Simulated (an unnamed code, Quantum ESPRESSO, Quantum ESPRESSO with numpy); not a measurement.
# KCl: band edges in two programs, part 2 of 4

Aim: do two plane-wave programs agree on the gap, masses and deformation potentials of KCl?

Quantum ESPRESSO 7.5 and the unnamed code; DFT LDA, scalar-relativistic, plane waves, PseudoDojo stringent norm-conserving pseudopotentials (the session's first sound run).

So far, gap on the ground-state mesh (eV): step 2 (ground state, Quantum ESPRESSO) 5.13.

**3. Bands over the whole zone, Quantum ESPRESSO**

Transport needs the bands over the whole zone. They are solved at fixed density on 18×18×18 points, with empty bands.

Input file nscf.in:

```
&control
  verbosity = 'high'
   calculation = 'nscf'
   prefix = 'x'
   outdir = './tmp'
   pseudo_dir = './pseudo'
/
&system
  nbnd = 16
   ibrav = 0
   nat = 2
   ntyp = 2
   ecutwfc = 72.0
   occupations = 'fixed'
/
&electrons
  diago_full_acc = .true.
  diago_thr_init = 1.0d-9
   conv_thr = 1.0d-12
   mixing_beta = 0.7
   electron_maxstep = 100
/
ATOMIC_SPECIES
 K      39.0983  K.upf
 Cl     35.4500  Cl.upf
CELL_PARAMETERS angstrom
     3.635377841    0.000000000    0.000000000
     0.000000000    3.635377841    0.000000000
     0.000000000    0.000000000    3.635377841
ATOMIC_POSITIONS crystal
 K      0.000000000   0.000000000   0.000000000
 Cl     0.500000000   0.500000000   0.500000000
K_POINTS automatic
 18 18 18 0 0 0
```

Command:

```sh
> OMP_NUM_THREADS=1 mpirun -n 4 pw.x -nk 4 -in nscf.in > nscf.out
```

The log of the run:

```text
[banner, memory and clock lines left out]
Program PWSCF v.7.5

     Atomic positions and unit cell read from directory:
     ./tmp/x.save/

     Message from routine setup:
     using ibrav=0 with symmetry is DISCOURAGED, use correct ibrav instead

     G-vector sticks info

     bravais-lattice index     =            0
     lattice parameter (alat)  =       6.8699  a.u.
     unit-cell volume          =     324.2241 (a.u.)^3
     number of atoms/cell      =            2
     number of atomic types    =            2
     number of electrons       =        16.00
     number of Kohn-Sham states=           16
     kinetic-energy cutoff     =      72.0000  Ry
     charge density cutoff     =     288.0000  Ry
     Exchange-correlation= SLA  PW   NOGX NOGC
                           (   1   4   0   0   0   0   0)

     celldm(1)=   6.869868  celldm(2)=   0.000000  celldm(3)=   0.000000
     celldm(4)=   0.000000  celldm(5)=   0.000000  celldm(6)=   0.000000

     crystal axes: (cart. coord. in units of alat)
               a(1) = (   1.000000   0.000000   0.000000 )
               a(2) = (   0.000000   1.000000   0.000000 )
               a(3) = (   0.000000   0.000000   1.000000 )

     reciprocal axes: (cart. coord. in units 2 pi/alat)
               b(1) = (  1.000000  0.000000  0.000000 )
               b(2) = (  0.000000  1.000000  0.000000 )
               b(3) = (  0.000000  0.000000  1.000000 )

     PseudoPot. # 1 for K  read from file:
     ./pseudo/K.upf
     Pseudo is Norm-conserving + core correction, Zval =  9.0
     Using radial grid of 2170 points,  6 beta functions with:
                l(1) =   0
                l(2) =   0
                l(3) =   1
                l(4) =   1
                l(5) =   2
                l(6) =   2

     PseudoPot. # 2 for Cl read from file:
     ./pseudo/Cl.upf
     Pseudo is Norm-conserving + core correction, Zval =  7.0
     Using radial grid of 1016 points,  6 beta functions with:
                l(1) =   0
                l(2) =   0
                l(3) =   1
                l(4) =   1
                l(5) =   2
                l(6) =   2

     atomic species   valence    mass     pseudopotential
     K                 9.00    39.09830     K ( 1.00)
     Cl                7.00    35.45000     Cl( 1.00)

     48 Sym. Ops., with inversion, found

   Cartesian axes

     site n.     atom                  positions (alat units)
         1        K      tau(   1) = (   0.0000000   0.0000000   0.0000000  )
         2        Cl     tau(   2) = (   0.5000000   0.5000000   0.5000000  )

   Crystallographic axes

     site n.     atom                  positions (cryst. coord.)
         1        K      tau(   1) = (  0.0000000  0.0000000  0.0000000  )
         2        Cl     tau(   2) = (  0.5000000  0.5000000  0.5000000  )

     number of k points=   220
                       cart. coord. in units 2pi/alat
        k(    1) = (   0.0000000   0.0000000   0.0000000), wk =   0.0003429
        k(    2) = (   0.0000000   0.0000000   0.0555556), wk =   0.0020576
        k(    3) = (   0.0000000   0.0000000   0.1111111), wk =   0.0020576
        k(    4) = (   0.0000000   0.0000000   0.1666667), wk =   0.0020576
        k(    5) = (   0.0000000   0.0000000   0.2222222), wk =   0.0020576
        k(    6) = (   0.0000000   0.0000000   0.2777778), wk =   0.0020576
        [...]

                       cryst. coord.
        k(    1) = (   0.0000000   0.0000000   0.0000000), wk =   0.0003429
        k(    2) = (   0.0000000   0.0000000   0.0555556), wk =   0.0020576
        k(    3) = (   0.0000000   0.0000000   0.1111111), wk =   0.0020576
        k(    4) = (   0.0000000   0.0000000   0.1666667), wk =   0.0020576
        k(    5) = (   0.0000000   0.0000000   0.2222222), wk =   0.0020576
        k(    6) = (   0.0000000   0.0000000   0.2777778), wk =   0.0020576
        [...]

     Dense  grid:    26865 G-vectors     FFT dimensions: (  40,  40,  40)

     The potential is recalculated from file :
     ./tmp/x.save/charge-density

     Starting wfcs are    9 randomized atomic wfcs +    7 random wfcs

     Band Structure Calculation
     Davidson diagonalization with overlap

     Computing kpt #:     1  of    55 on this pool

     Computing kpt #:     2  of    55 on this pool

     Computing kpt #:     3  of    55 on this pool

     Computing kpt #:     4  of    55 on this pool

     Computing kpt #:     5  of    55 on this pool

     Computing kpt #:     6  of    55 on this pool

     Computing kpt #:     7  of    55 on this pool

     Computing kpt #:     8  of    55 on this pool

     Computing kpt #:     9  of    55 on this pool

     Computing kpt #:    10  of    55 on this pool

     Computing kpt #:    11  of    55 on this pool

     Computing kpt #:    12  of    55 on this pool

     Computing kpt #:    13  of    55 on this pool

     Computing kpt #:    14  of    55 on this pool

     Computing kpt #:    15  of    55 on this pool

     Computing kpt #:    16  of    55 on this pool

[...]
Computing kpt #:    48  of    55 on this pool

     Computing kpt #:    49  of    55 on this pool

     Computing kpt #:    50  of    55 on this pool

     Computing kpt #:    51  of    55 on this pool

     Computing kpt #:    52  of    55 on this pool

     Computing kpt #:    53  of    55 on this pool

     Computing kpt #:    54  of    55 on this pool

     Computing kpt #:    55  of    55 on this pool

     ethr =  1.00E-09,  avg # of iterations = 47.1

     End of band structure calculation

          k = 0.0000 0.0000 0.0000 (  3407 PWs)   bands (ev):

   -24.1390  -9.4913  -7.6755  -7.6755  -7.6755   3.1260   3.1260   3.1260
     8.4896   9.3911   9.3911  14.1751  14.1751  14.1751  17.2319  17.2319

          k = 0.0000 0.0000 0.0556 (  3347 PWs)   bands (ev):

   -24.1378  -9.4983  -7.6737  -7.6737  -7.6711   3.0377   3.1240   3.1240
     8.5823   9.4203   9.4790  14.1613  14.1613  14.1932  17.0823  17.2750

          k = 0.0000 0.0000 0.1111 (  3335 PWs)   bands (ev):

   -24.1341  -9.5186  -7.6685  -7.6685  -7.6576   2.7991   3.1181   3.1181
     8.8327   9.5072   9.7376  14.1257  14.1257  14.2464  16.6813  17.3984

          k = 0.0000 0.0000 0.1667 (  3339 PWs)   bands (ev):

   -24.1286  -9.5505  -7.6605  -7.6605  -7.6354   2.4694   3.1089   3.1089
     9.1882   9.6504  10.1422  14.0822  14.0822  14.3317  16.1250  17.5749

     [... levels at further points cut ...]
          k =-0.5000-0.5000-0.5000 (  3328 PWs)   bands (ev):

   -24.0246  -8.8633  -7.9615  -7.9615  -7.9615   1.5516   1.5516   1.5516
    12.3032  12.3032  12.3032  13.7471  13.7471  13.7471  16.1308  16.1308

     highest occupied, lowest unoccupied level (ev):     3.3644    8.4896

     XML data file, pseudopotentials, collected wavefunctions
```

This step gave:

| Property | Result |
| --- | --- |
| gap on the band mesh | 5.125 eV |

**4. Effective masses, Quantum ESPRESSO**

The curvature is taken from levels at small steps around each extremum, in 13 directions and at two step lengths.

bands.in, as its differences from nscf.in of step 3:

```diff
@@ -2,3 +2,3 @@
   verbosity = 'high'
-   calculation = 'nscf'
+   calculation = 'bands'
    prefix = 'x'
@@ -32,3 +32,12 @@
  Cl     0.500000000   0.500000000   0.500000000
-K_POINTS automatic
- 18 18 18 0 0 0
+K_POINTS crystal
+ 212
+   0.000000000  0.000000000  0.000000000 1
+   0.004628707  0.000000000  0.000000000 1
+   0.000000000  0.004628707  0.000000000 1
+   0.000000000  0.000000000  0.004628707 1
+   0.003272990  0.003272990  0.000000000 1
+   0.003272990 -0.003272990  0.000000000 1
+   0.003272990  0.000000000  0.003272990 1
+   0.003272990  0.000000000 -0.003272990 1
+      [... 204 more points cut here ...]
```

Command:

```sh
> OMP_NUM_THREADS=1 mpirun -n 4 pw.x -nk 4 -in bands.in > bands.out
```

The log of the run:

```text
[banner, memory and clock lines left out]
Program PWSCF v.7.5

     Atomic positions and unit cell read from directory:
     ./tmp/x.save/

     Message from routine setup:
     using ibrav=0 with symmetry is DISCOURAGED, use correct ibrav instead

     G-vector sticks info

     bravais-lattice index     =            0
     lattice parameter (alat)  =       6.8699  a.u.
     unit-cell volume          =     324.2241 (a.u.)^3
     number of atoms/cell      =            2
     number of atomic types    =            2
     number of electrons       =        16.00
     number of Kohn-Sham states=           16
     kinetic-energy cutoff     =      72.0000  Ry
     charge density cutoff     =     288.0000  Ry
     Exchange-correlation= SLA  PW   NOGX NOGC
                           (   1   4   0   0   0   0   0)

     celldm(1)=   6.869868  celldm(2)=   0.000000  celldm(3)=   0.000000
     celldm(4)=   0.000000  celldm(5)=   0.000000  celldm(6)=   0.000000

     crystal axes: (cart. coord. in units of alat)
               a(1) = (   1.000000   0.000000   0.000000 )
               a(2) = (   0.000000   1.000000   0.000000 )
               a(3) = (   0.000000   0.000000   1.000000 )

     reciprocal axes: (cart. coord. in units 2 pi/alat)
               b(1) = (  1.000000  0.000000  0.000000 )
               b(2) = (  0.000000  1.000000  0.000000 )
               b(3) = (  0.000000  0.000000  1.000000 )

     PseudoPot. # 1 for K  read from file:
     ./pseudo/K.upf
     Pseudo is Norm-conserving + core correction, Zval =  9.0
     Using radial grid of 2170 points,  6 beta functions with:
                l(1) =   0
                l(2) =   0
                l(3) =   1
                l(4) =   1
                l(5) =   2
                l(6) =   2

     PseudoPot. # 2 for Cl read from file:
     ./pseudo/Cl.upf
     Pseudo is Norm-conserving + core correction, Zval =  7.0
     Using radial grid of 1016 points,  6 beta functions with:
                l(1) =   0
                l(2) =   0
                l(3) =   1
                l(4) =   1
                l(5) =   2
                l(6) =   2

     atomic species   valence    mass     pseudopotential
     K                 9.00    39.09830     K ( 1.00)
     Cl                7.00    35.45000     Cl( 1.00)

     48 Sym. Ops., with inversion, found

   Cartesian axes

     site n.     atom                  positions (alat units)
         1        K      tau(   1) = (   0.0000000   0.0000000   0.0000000  )
         2        Cl     tau(   2) = (   0.5000000   0.5000000   0.5000000  )

   Crystallographic axes

     site n.     atom                  positions (cryst. coord.)
         1        K      tau(   1) = (  0.0000000  0.0000000  0.0000000  )
         2        Cl     tau(   2) = (  0.5000000  0.5000000  0.5000000  )

     number of k points=   212
                       cart. coord. in units 2pi/alat
        k(    1) = (   0.0000000   0.0000000   0.0000000), wk =   0.0094340
        k(    2) = (   0.0046287   0.0000000   0.0000000), wk =   0.0094340
        k(    3) = (   0.0000000   0.0046287   0.0000000), wk =   0.0094340
        k(    4) = (   0.0000000   0.0000000   0.0046287), wk =   0.0094340
        k(    5) = (   0.0032730   0.0032730   0.0000000), wk =   0.0094340
        k(    6) = (   0.0032730  -0.0032730   0.0000000), wk =   0.0094340
        [...]

                       cryst. coord.
        k(    1) = (   0.0000000   0.0000000   0.0000000), wk =   0.0094340
        k(    2) = (   0.0046287   0.0000000   0.0000000), wk =   0.0094340
        k(    3) = (   0.0000000   0.0046287   0.0000000), wk =   0.0094340
        k(    4) = (   0.0000000   0.0000000   0.0046287), wk =   0.0094340
        k(    5) = (   0.0032730   0.0032730   0.0000000), wk =   0.0094340
        k(    6) = (   0.0032730  -0.0032730   0.0000000), wk =   0.0094340
        [...]

     Dense  grid:    26865 G-vectors     FFT dimensions: (  40,  40,  40)

     The potential is recalculated from file :
     ./tmp/x.save/charge-density

     Starting wfcs are    9 randomized atomic wfcs +    7 random wfcs

     Band Structure Calculation
     Davidson diagonalization with overlap

     Computing kpt #:     1  of    53 on this pool

     Computing kpt #:     2  of    53 on this pool

     Computing kpt #:     3  of    53 on this pool

     Computing kpt #:     4  of    53 on this pool

     Computing kpt #:     5  of    53 on this pool

     Computing kpt #:     6  of    53 on this pool

     Computing kpt #:     7  of    53 on this pool

     Computing kpt #:     8  of    53 on this pool

     Computing kpt #:     9  of    53 on this pool

     Computing kpt #:    10  of    53 on this pool

     Computing kpt #:    11  of    53 on this pool

     Computing kpt #:    12  of    53 on this pool

     Computing kpt #:    13  of    53 on this pool

     Computing kpt #:    14  of    53 on this pool

     Computing kpt #:    15  of    53 on this pool

     Computing kpt #:    16  of    53 on this pool

[...]
Computing kpt #:    46  of    53 on this pool

     Computing kpt #:    47  of    53 on this pool

     Computing kpt #:    48  of    53 on this pool

     Computing kpt #:    49  of    53 on this pool

     Computing kpt #:    50  of    53 on this pool

     Computing kpt #:    51  of    53 on this pool

     Computing kpt #:    52  of    53 on this pool

     Computing kpt #:    53  of    53 on this pool

     ethr =  1.00E-09,  avg # of iterations = 35.8

     End of band structure calculation

          k = 0.0000 0.0000 0.0000 (  3407 PWs)   bands (ev):

   -24.1390  -9.4913  -7.6755  -7.6755  -7.6755   3.1260   3.1260   3.1260
     8.4896   9.3911   9.3911  14.1751  14.1751  14.1751  17.2319  17.2319

          k = 0.0046 0.0000 0.0000 (  3399 PWs)   bands (ev):

   -24.1390  -9.4914  -7.6755  -7.6755  -7.6755   3.1254   3.1260   3.1260
     8.4903   9.3913   9.3917  14.1750  14.1750  14.1752  17.2308  17.2322

          k = 0.0000 0.0046 0.0000 (  3399 PWs)   bands (ev):

   -24.1390  -9.4914  -7.6755  -7.6755  -7.6755   3.1254   3.1260   3.1260
     8.4903   9.3913   9.3917  14.1750  14.1750  14.1752  17.2308  17.2322

          k = 0.0000 0.0000 0.0046 (  3399 PWs)   bands (ev):

   -24.1390  -9.4914  -7.6755  -7.6755  -7.6755   3.1254   3.1260   3.1260
     8.4903   9.3913   9.3917  14.1750  14.1750  14.1752  17.2308  17.2322

     [... levels at further points cut ...]
          k = 0.0100-0.0100-0.0100 (  3359 PWs)   bands (ev):

   -24.1389  -9.4920  -7.6759  -7.6759  -7.6740   3.1207   3.1241   3.1241
     8.4989   9.3969   9.3969  14.1718  14.1718  14.1806  17.2265  17.2265

     XML data file, pseudopotentials, collected wavefunctions
```

Numbers from this step:

```
gap                             : 5.125 eV
least direct gap at the extrema : 5.364 eV
```

Principal masses from central differences at 0.008 and 0.03 1/Å; none where several bands meet, where no mass tensor could be fitted or where the gap at the point is too small for a parabola; 0.04 and 0.08 1/Å away from Γ, extrapolated to zero step, since the plane-wave count jumps with k. Band extrema:

| band | point | k1 | k2 | k3 | valleys in the zone | degeneracy | E - E_VBM (eV) | direct gap there (eV) | m1 (m_e) | m2 (m_e) | m3 (m_e) | DOS mass of one valley (m_e) | conductivity mass (m_e) | non-parabolicity (1/eV) |
| --- | --- | --- | --- | --- | --- | --- | --- | --- | --- | --- | --- | --- | --- | --- |
| conduction | Γ | 0 | 0 | 0 | 1 | 1 | 5.125 | 5.364 | 0.368 | 0.368 | 0.368 | 0.368 | 0.368 | - |
| conduction | M | 0 | 0.5 | 0.5 | 3 | 1 | 5.877 | 5.877 | 0.525 | 0.578 | 0.578 | 0.56 | 0.559 | - |
| valence | M | 0 | 0.5 | 0.5 | 3 | 1 | 0 | 5.877 | 0.478 | 3.4 | 3.4 | 1.77 | 1.12 | - |
| valence | Γ | 0 | 0 | 0 | 1 | 3 | -0.2384 | 5.364 | - | - | - | - | - | - |

Cartesian directions of the cell. Directional masses, by row:

| band | point | branch from the edge | offset from the edge (eV) | m along 100 (m_e) | m along 010 (m_e) | m along 001 (m_e) | m along 110 (m_e) | m along 101 (m_e) | m along 011 (m_e) | m along 111 (m_e) |
| --- | --- | --- | --- | --- | --- | --- | --- | --- | --- | --- |
| conduction | Γ | 1 | 0 | 0.368 | 0.368 | 0.368 | 0.368 | 0.368 | 0.368 | 0.368 |
| conduction | M | 1 | 0 | 0.525 | 0.578 | 0.578 | 0.55 | 0.55 | 0.578 | 0.559 |
| valence | M | 1 | 0 | 0.478 | 3.4 | 3.4 | 0.839 | 0.839 | 3.4 | 1.12 |
| valence | Γ | 1 | 0 | 17.2 | 17.2 | 17.2 | 17.3 | 17.3 | 17.3 | 1.74 |
| valence | Γ | 2 | 0 | 17.2 | 17.2 | 17.2 | 1.2 | 1.2 | 1.2 | 1.74 |
| valence | Γ | 3 | 0 | 0.387 | 0.387 | 0.387 | 0.552 | 0.552 | 0.552 | 0.646 |

The refined gap is 5.125 eV, within a few meV of the value on the ground-state mesh.

**5. Transport from the interpolated bands, Quantum ESPRESSO**

The bands are interpolated by star functions and summed on a fine mesh. With rigid bands and one relaxation time τ, the Seebeck coefficient is free of τ and the conductivities scale with it.

This step: DFT LDA, scalar-relativistic, plane waves, PseudoDojo stringent norm-conserving pseudopotentials (Quantum ESPRESSO with numpy post-processing).

This step gave:

```yaml
hole_density_of_states_mass_at_300_k: 3.99 m_e, all valleys
electron_density_of_states_mass_at_300_k: 0.371 m_e, all valleys; rough where light
gap_used: 5.125 eV
```

Mean of the diagonal. Table of Seebeck coefficient by n-type doping:

| n-type doping (cm^-3) | 300 K (μV/K) | 600 K (μV/K) | 900 K (μV/K) |
| --- | --- | --- | --- |
| 1.0e17 | -563 | -655 | -710 |
| 1.0e18 | -366 | -457 | -512 |
| 3.0e18 | -274 | -363 | -418 |
| 1.0e19 | -179 | -263 | -316 |
| 3.0e19 | -107 | -178 | -226 |
| 1.0e20 | -53.1 | -100 | -139 |
| 3.0e20 | -26.6 | -53 | -80.1 |
| 1.0e21 | -22.1 | -44.6 | -68.6 |

Mean of the diagonal. Table of Seebeck coefficient by p-type doping:

| p-type doping (cm^-3) | 300 K (μV/K) | 600 K (μV/K) | 900 K (μV/K) |
| --- | --- | --- | --- |
| 1.0e17 | 874 | 992 | 1064 |
| 1.0e18 | 675 | 794 | 865 |
| 3.0e18 | 580 | 699 | 771 |
| 1.0e19 | 477 | 595 | 667 |
| 3.0e19 | 383 | 501 | 572 |
| 1.0e20 | 283 | 399 | 470 |
| 3.0e20 | 197 | 308 | 377 |
| 1.0e21 | 120 | 218 | 279 |

Settings: bands on 18×18×18 points, 1452 star functions (5 a point), sums on 105×105×105; no shift of the gap.

(Continued in part 3 of 4.)

[Launcher and loader lines and one remark on files are left out of these logs.]

[Logs are printed without paths, hosts, clocks, repeated set-up lines and the standing remarks that a program may print on its own settings, such as how far it seeks lower states.]

[Hosts, paths, dates, database ids (printed as entryN), source tags and the programs' standing remarks are cut or masked in the printed files.]
